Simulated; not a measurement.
# H_i (8-fold void) (0) in a 80-atom cell of Al2O3 (R-3c), part 2 of 2

Aim: the structure, spin and electronic states of H_i (8-fold void) in Al2O3 (R-3c) with charge 0. The model is a cell of 80 host atoms with 1 H put in.

Plane-wave PAW DFT, PBEsol; relaxation and single points of a defect supercell.

So far: Starting point; Geometry, PBEsol.

**3. Levels and charges at this geometry**

Level of this step: plane-wave PAW DFT, PBEsol; single point of a neutral defect supercell on the structure relaxed with PBEsol.

This run also reports how far each state near the gap is spread, and the spin density at the nuclei.

q0_M1.point/input.yaml

```yaml
crystal:
  checkpoint: "../q0_M1.relax.run"
  host: checkpoint
basis:
  ecutwfc: 420
  xc_grid: 2
hamiltonian:
  xc: pbesol
kpoints:
  mp_grid: { grid: [1, 1, 1], shift: [0.25, 0.25, 0.25] }
magnetization:
  spin_polarized: true
  initial_magnetization: 1
  spin_locking: { lock_magnetization: hard }
scf:
  occupations: { method: fixed }
  max_iter: 60
output:
  forces: true
  eigenvalues: true
  charged_corrections:
    epsilon: [3.3, 3.3, 3.26]
    static_epsilon: [9.72, 9.72, 11.81]
    defect_position: [0.494839, 0.495925, 0.009237]
  eigenstates: { localisation: true }
  populations: true
  efg: {}
checkpoint:
  read: "../q0_M1.relax.run"
  write: "../q0_M1.point.run"
  compress: false
  write_wavefunctions: false
  write_every: 100000
```

Started as:

```
> dft run input.yaml --threads 2 --pin off --max-ram 3768MiB --backend cpu --events-out ev --progress --plain --runs-dir out
```

Numbers of over 12 decimals in the logs are rounded to 6 here.

Output:

```text
[...]
crystal.checkpoint: the structure is that of <dir>, a `relax` run, at its step 6: its result, under pbesol at a charge of 0 e; 81 atoms read, 0 with a starting moment; crystal.structure_sha256 for this input is
[...]
Crystal: 81 atoms, lattice volume = 684.980 Å³
Basis set: ecut = 420 eV, 13367 PW (Γ), exchange–correlation on 144×144×144 points (8 copies of the dense FFT grid, shifted against one another)
Bands: 274, of which v1, the nominal top of the filled ones, is band 193 counted from 1 (192 counted from 0)
Symmetry: 1 space group operations
[...]
k-points: 1
[...]
Starting moments: Σ|m| = 1 μB on 81 of 81 sites; this step starts from the density that it was given
[...]
SCF iter   1: F=—  HF=-43842.699316 eV  |F-HF|=—  |Δ(HF+E_count)|=         —  Δρ=1.24e-6 (↑1.19e-6 ↓1.24e-6)  dr2=3.70e-8  dr2_m=3.03e-10  M=1.000 μB ∫|m|=1.058 μB  β_m=0.30  ethr=3.02e-11  ⟨swp⟩=3.0  Hψ=1290  notcnv=0
[...]
SCF iter   2: F=-43842.699316 eV  HF=-43842.699316 eV  |F-HF|=1.40e-9  |Δ(HF+E_count)|=   1.11e-9  Δρ=8.25e-7 (↑8.11e-7 ↓8.25e-7)  dr2=1.85e-8  dr2_m=1.80e-10  M=1.000 μB ∫|m|=1.058 μB  ethr=9.60e-12  ⟨swp⟩=2.0  Hψ=941  notcnv=0
SCF 1 converged in 2 iterations: F = -43842.699316 eV  dr2 = 1.85e-8
[...]
SCF converged after 2 iterations
Magnetization: 1.0000 μB (193.0000 up, 192.0000 down)
Absolute magnetization: 1.0588 μB (∫|ρ↑−ρ↓|, with the PAW one-centre terms)
[...]
Per-site moments (μB) at R_I (Å): [(-0.000141605, 0.766174), (0.000800257, 0.765503), (-2.6610259479228144e-5, 0.767421), [... 78 left out ...]
Free energy (F): -43842.699316 eV
[...]
Internal energy: -43842.699316 eV  (E = F + TS)
E sigma→0 (E₀):  -43842.699316 eV
Fermi energy:    10.201259 (↑ 10.201259, ↓ 7.528322) eV
[...]
--- Forces (eV/Å), atoms counted from 1 ---
  atom   1  Al     0.00024565     0.00006712    -0.00043785
  atom   2  Al    -0.00014078     0.00155145    -0.00297158
  [... 7 atoms left out ...]
  atom  10  O     -0.00163860     0.00260617    -0.00240075
  [... 1 atom left out ...]
  atom  12  Al     0.00076947    -0.00034050     0.00343312
  [... 15 atoms left out ...]
  atom  28  O      0.00249438     0.00156082     0.00133791
  [... 7 atoms left out ...]
  atom  36  O      0.00123870    -0.00080670    -0.00172581
  [... 10 atoms left out ...]
  atom  47  O     -0.00262143     0.00008443     0.00434522
  [... 11 atoms left out ...]
  atom  59  O      0.00162244     0.00033846    -0.00162535
  [... 3 atoms left out ...]
  atom  63  Al     0.00037146     0.00032868    -0.00380871
  [... 11 atoms left out ...]
  atom  75  O     -0.00051923    -0.00010908     0.00126594
  [... 5 atoms left out ...]
  atom  81  H      0.00191120     0.00108797     0.00018996
  max |Σ_I F_I| component: 1.49e-5 eV/Å
--- PAW observables at the nuclei: V_zz in 10²¹ V/m², potentials from the cell's mean, atoms counted from 1 ---
  atom   1  Al V_zz =    +0.514667   η = 0.4701   by run symmetry: allowed
            electrostatic potential = -1231.456728 V   contact ρ = 10036.956033 e/Å³   contact ρ_s (e/Å³): all electrons -0.016072, valence -0.015835
  [... 16 lines on atoms farther from the defect left out ...]
  atom  10  O  V_zz =    -3.480840   η = 0.5498   by run symmetry: allowed
[...]
atom  12  Al V_zz =    +0.158910   η = 0.0128   by run symmetry: allowed
[...]
atom  28  O  V_zz =    -3.481249   η = 0.5494   by run symmetry: allowed
[...]
atom  36  O  V_zz =    -3.483436   η = 0.5487   by run symmetry: allowed
[...]
atom  47  O  V_zz =    -3.481980   η = 0.5499   by run symmetry: allowed
[...]
atom  59  O  V_zz =    -3.484791   η = 0.5489   by run symmetry: allowed
[...]
atom  63  Al V_zz =    +0.158686   η = 0.0227   by run symmetry: allowed
[...]
atom  75  O  V_zz =    -3.485980   η = 0.5485   by run symmetry: allowed
[...]
atom  81  H  V_zz =    +0.742644   η = 0.0001   by run symmetry: allowed
[...]
--- Band table (eV) ---
[...]
--- Löwdin populations: 81 sites ---
  site symbol       q [e]    m [muB]
     0     Al      1.7351    -0.0015
     1     Al      1.7347     0.0026
  [... 7 atoms left out ...]
     9      O      6.7678     0.0516
  [... 1 atom left out ...]
    11     Al      1.7739     0.0160
  [... 15 atoms left out ...]
    27      O      6.7678     0.0515
  [... 7 atoms left out ...]
    35      O      6.7679     0.0514
  [... 10 atoms left out ...]
    46      O      6.7679     0.0514
  [... 11 atoms left out ...]
    58      O      6.7679     0.0513
  [... 3 atoms left out ...]
    62     Al      1.7739     0.0161
  [... 11 atoms left out ...]
    74      O      6.7679     0.0513
  [... 5 atoms left out ...]
    80      H      0.9657     0.6121
  spilling = 0.008099 (of n_electrons = 385.000000)
```

Elapsed: 43 s, on 2 threads of Arm Neoverse V2, shared host; peak memory 2 GiB; 85 s of CPU time.

From eigenstates.tsv, first k-point; energies on the run's zero. The participation number counts the atoms that a state is spread over, of 81; bands count from 0.

| spin | band | energy (eV) | occupation | participation | largest share on | share |
| --- | --- | --- | --- | --- | --- | --- |
| down | 186 | 7.304 | 1.00 | 45.8 | O48 | 0.04 |
| down | 187 | 7.307 | 1.00 | 48.9 | O65 | 0.03 |
| down | 188 | 7.344 | 1.00 | 52.9 | O39 | 0.02 |
| down | 189 | 7.345 | 1.00 | 52.9 | O25 | 0.02 |
| down | 190 | 7.528 | 1.00 | 52.1 | O69 | 0.02 |
| down | 191 | 7.528 | 1.00 | 52.1 | O45 | 0.02 |
| down | 192 | 12.126 | 0.00 | 3.7 | H81 | 0.50 |
| down | 193 | 14.088 | 0.00 | 76.8 | H81 | 0.03 |
| down | 194 | 15.458 | 0.00 | 78.7 | O25 | 0.02 |
| down | 195 | 16.390 | 0.00 | 60.2 | Al12 | 0.03 |
| down | 196 | 16.496 | 0.00 | 62.7 | Al41 | 0.02 |
| up | 187 | 7.298 | 1.00 | 43.7 | O46 | 0.05 |
| up | 188 | 7.335 | 1.00 | 51.4 | O39 | 0.03 |
| up | 189 | 7.335 | 1.00 | 51.4 | O25 | 0.03 |
| up | 190 | 7.517 | 1.00 | 51.7 | O29 | 0.03 |
| up | 191 | 7.518 | 1.00 | 51.7 | O5 | 0.02 |
| up | 192 | 10.201 | 1.00 | 4.0 | H81 | 0.47 |
| up | 193 | 14.016 | 0.00 | 79.7 | O16 | 0.01 |
| up | 194 | 15.430 | 0.00 | 78.9 | O25 | 0.02 |
| up | 195 | 16.322 | 0.00 | 53.2 | Al12 | 0.05 |
| up | 196 | 16.489 | 0.00 | 62.1 | Al41 | 0.02 |
| up | 197 | 16.631 | 0.00 | 72.2 | Al1 | 0.03 |

Under PBEsol at one point at (¼, ¼, ¼), the highest filled state is spin up, spread over 4 of 81 atoms, and the lowest empty one, 1.92 eV above it, is spin down, spread over 4 of 81 atoms.

Löwdin populations of the atoms near the centre, and their excess over far atoms of the same element, which can also hold differences between inequivalent host sites (the log counts sites from 0):

| atom | distance from the centre (Å) | electrons | excess |
| --- | --- | --- | --- |
| H81 | 0.08 | 0.966 | - |
| Al12 | 1.92 | 1.774 | 0.040 |
| Al63 | 1.93 | 1.774 | 0.040 |
| O10 | 1.97 | 6.768 | -0.012 |
| O47 | 1.99 | 6.768 | -0.012 |
| O28 | 2.03 | 6.768 | -0.012 |
| O59 | 2.04 | 6.768 | -0.012 |
| O36 | 2.09 | 6.768 | -0.012 |

The largest moments in the atoms' spheres: H81 0.52, O10 0.05, O28 0.05, O47 0.05, O36 0.05, O75 0.05 μB.

Contact couplings A = (2/3) μ0 ge μB gN μN ρs / (2S h), for each element's most abundant magnetic isotope:

| atom | isotope | distance from the centre (Å) | contact spin density (e/Å³) | A (MHz) |
| --- | --- | --- | --- | --- |
| H81 | 1H | 0.08 | 1.92 | 1274.6 |
| O28 | 17O | 2.03 | 0.429 | -38.5 |
| O10 | 17O | 1.97 | 0.429 | -38.5 |
| O36 | 17O | 2.09 | 0.428 | -38.4 |
| O47 | 17O | 1.99 | 0.428 | -38.4 |
| O59 | 17O | 2.04 | 0.427 | -38.3 |
| O75 | 17O | 2.10 | 0.427 | -38.3 |
| Al14 | 27Al | 5.44 | 0.102 | 17.7 |
| Al61 | 27Al | 5.47 | 0.102 | 17.7 |
| Al12 | 27Al | 1.92 | -0.0903 | -15.6 |

**4. A variation**

A result that moves with a numerical setting isn't converged in it, so settings are changed against the first run's last step.

q0_M1.try0/input.yaml

```yaml
crystal:
  lattice:
    - [4.77386743, 2.75619364, 8.67653806]
    - [-4.77386743, 2.75619364, 8.67653806]
    - [0.0, -5.51238729, 8.67653806]
  atoms:
    - { symbol: Al, position: [0.32465396, 0.32221704, 0.32613397] }
    - { symbol: Al, position: [0.42739263, 0.42492524, 0.42743594] }
[... 7 atom lines left out ...]
    - { symbol: O, position: [0.27370065, 0.46928035, 0.12959336] }
[... 1 atom line left out ...]
    - { symbol: Al, position: [0.42718802, 0.42540015, 0.926452] }
[... 11 atom lines left out ...]
    - { symbol: Al, position: [0.17529341, 0.67575499, 0.1774069] }
[... 3 atom lines left out ...]
    - { symbol: O, position: [0.37183258, 0.72670471, 0.03035498] }
[... 7 atom lines left out ...]
    - { symbol: O, position: [0.47108767, 0.62852892, 0.77295986] }
[... 7 atom lines left out ...]
    - { symbol: Al, position: [0.67817226, 0.17351392, 0.17679232] }
[... 2 atom lines left out ...]
    - { symbol: O, position: [0.53110293, 0.3700502, 0.22771601] }
[... 11 atom lines left out ...]
    - { symbol: O, position: [0.63030356, 0.27194215, 0.9703599] }
[... 3 atom lines left out ...]
    - { symbol: Al, position: [0.57498374, 0.57319442, 0.07424388] }
[... 11 atom lines left out ...]
    - { symbol: O, position: [0.72846025, 0.52927891, 0.87113795] }
[... 5 atom lines left out ...]
    - { symbol: H, position: [0.50091582, 0.4993952, 0.00042195] }
  host:
    repeats: [2, 2, 2]
    atoms:
      - { symbol: Al, position: [0.64792089, 0.64792089, 0.64792089] }
      - { symbol: Al, position: [0.85207911, 0.85207911, 0.85207911] }
      # ... 8 more atoms of the perfect host
basis:
  ecutwfc: 420
  xc_grid: 2
hamiltonian:
  xc: pbesol
kpoints:
  mp_grid: { grid: [1, 1, 1], shift: [0.0, 0.0, 0.0] }
magnetization:
  spin_polarized: true
  initial_magnetization: 1
  spin_locking: { lock_magnetization: hard }
scf:
  occupations: { method: fixed }
  convergence: { dr2_threshold: 1.0e-08 }
  algorithm: density_mixing
  max_iter: 60
output:
  forces: true
  eigenvalues: true
  charged_corrections:
    epsilon: [3.3, 3.3, 3.26]
    static_epsilon: [9.72, 9.72, 11.81]
    defect_position: [0.494839, 0.495925, 0.009237]
```

Output:

```text
[...]
Crystal: 81 atoms, lattice volume = 684.980 Å³
Basis set: ecut = 420 eV, 13367 PW (Γ), exchange–correlation on 144×144×144 points (8 copies of the dense FFT grid, shifted against one another)
Bands: 274, of which v1, the nominal top of the filled ones, is band 193 counted from 1 (192 counted from 0)
Symmetry: 1 space group operations
[...]
k-points: 1
[...]
Starting moments: Σ|m| = 1 μB on 81 of 81 sites
[...]
SCF iter   1: F=—  HF=-43868.737148 eV  |F-HF|=—  |Δ(HF+E_count)|=         —  Δρ=5.82e-2 (↑5.82e-2 ↓5.80e-2)  dr2=8.85e1  dr2_m=3.56e-1  M=1.000 μB ∫|m|=1.021 μB  β_m=0.30  ethr=3.10e-3  ⟨swp⟩=5.0  Hψ=1874  notcnv=0  defer=156
[...]
SCF iter  11: F=-43842.551405 eV  HF=-43842.551405 eV  |F-HF|=1.51e-9  |Δ(HF+E_count)|=   1.62e-9  Δρ=3.23e-7 (↑3.22e-7 ↓3.23e-7)  dr2=2.00e-9  dr2_m=8.76e-13  M=1.000 μB ∫|m|=1.060 μB  ethr=2.60e-12  ⟨swp⟩=18.0  Hψ=3596  notcnv=0
SCF 1 converged in 11 iterations: F = -43842.551405 eV  dr2 = 2.00e-9
[...]
SCF converged after 11 iterations
Stability checked in part: among states of this total moment the steps that led to this state did not find it unstable. No probe was made; neither looks for a lower state of another moment (fixed_total_moment; see scf.lower_state_search)
Magnetization: 1.0000 μB (193.0000 up, 192.0000 down)
Absolute magnetization: 1.0614 μB (∫|ρ↑−ρ↓|, with the PAW one-centre terms)
[...]
Per-site moments (μB) at R_I (Å): [(-0.000147973, 0.766174), (0.000829683, 0.765503), (-3.147300846053303e-5, 0.767421), [... 78 left out ...]
Free energy (F): -43842.551405 eV
[...]
Internal energy: -43842.551405 eV  (E = F + TS)
E sigma→0 (E₀):  -43842.551405 eV
Fermi energy:    10.201851 (↑ 10.201851, ↓ 7.570279) eV
[...]
--- Forces (eV/Å), atoms counted from 1 ---
  atom   1  Al     0.00045002    -0.00230047    -0.00909908
  atom   2  Al    -0.00125958     0.00014204     0.00652167
  [... 7 atoms left out ...]
  atom  10  O      0.02347265    -0.00020223    -0.00058589
  [... 1 atom left out ...]
  atom  12  Al     0.00077722    -0.00034736     0.00466039
  [... 15 atoms left out ...]
  atom  28  O      0.01259235    -0.02161041    -0.00048849
  [... 7 atoms left out ...]
  atom  36  O     -0.01376459    -0.02114433     0.00009363
  [... 10 atoms left out ...]
  atom  47  O      0.01237731     0.02040527     0.00253169
  [... 11 atoms left out ...]
  atom  59  O     -0.00846859     0.02350896     0.00021824
  [... 3 atoms left out ...]
  atom  63  Al     0.00037301     0.00033060    -0.00502324
  [... 11 atoms left out ...]
  atom  75  O     -0.02563254     0.00271958    -0.00055677
  [... 5 atoms left out ...]
  atom  81  H      0.00189846     0.00107874     0.00019851
  max |Σ_I F_I| component: 8.36e-7 eV/Å
--- Band table (eV) ---
[...]
```

Elapsed: 25 s, on 2 threads; peak memory 1.3 GiB.

The change under test: scf.convergence.dr2_threshold = 1e-08, scf.algorithm = "density_mixing" and kpoints.mp_grid.shift = [0.0, 0.0, 0.0] (was [0.25, 0.25, 0.25]). Keys that steer the run, such as step limits, occupations and the start, can differ too, as the input shows.

The energy moves by 0.148 eV against the sound run on this structure.

From the caveats of place-levels on the PBEsol run of this state at one point at (¼, ¼, ¼), each cut to its opening words:

- charge 0 (1 μB): flagged: stability check not made

**5. What came out**

```json
{
 "charge": "0",
 "total moment": "1.00 μB, locked in the input",
 "energy gained in the first finished relaxation of this state as set up": "5.03 eV, from the start as set up",
 "largest displacement from the places given at the start": "0.07 Å",
 "neighbours of H81": "Al 1.92, Al 1.92, O 2.04, O 2.04, O 2.04, O 2.04, O 2.04, O 2.04 Å",
 "highest filled state at the first k-point": "spin up, spread over 4 of 81 atoms",
 "lowest empty state at the first k-point": "1.92 eV above it, spin down, spread over 4 of 81 atoms",
 "largest moment in an atom's sphere": "0.52 μB on H81",
 "largest contact hyperfine coupling": "1275 MHz (1H, H81)"
}
```

What this shows: At charge 0 the cell relaxes by 5.03 eV from its start (a figure that depends in part on that start) in its first finished relaxation; after the last one (PBEsol) atoms stand up to 0.07 Å from the places given at the start; at the first k-point the highest filled state is spread over 4 of 81 atoms and the lowest empty one lies 1.92 eV above it. place-levels (PBEsol) holds charge 0 at 1 μB, and puts (+1/0) at 4.79 eV (no change of the lowest state) and (0/−1) at 3.73 eV (no change of the lowest state) above the valence top, with a gap of 6.03 eV. The energy fell by 5.029 eV from the randomly displaced start; against the sites as typed, H81 ends farthest off, by 0.07 Å, once the mean shift is taken out. Limits: one k-point off the zone centre stands for the whole zone; PBEsol makes the gap too small and tends to spread out bound carriers.

[Logs are printed without paths, hosts, clocks, repeated set-up lines and the standing remarks that a program may print on its own settings, such as how far it seeks lower states.]

[Hosts, paths, dates, database ids (printed as entryN), source tags and the programs' standing remarks are cut or masked in the printed files.]

[A defect's name tells the site on which it was built; relaxed atoms can leave that site.]

[For some hosts the program warned that the k-mesh of the response run may be too coarse for force constants and the static dielectric constant; such warnings are not shown here.]
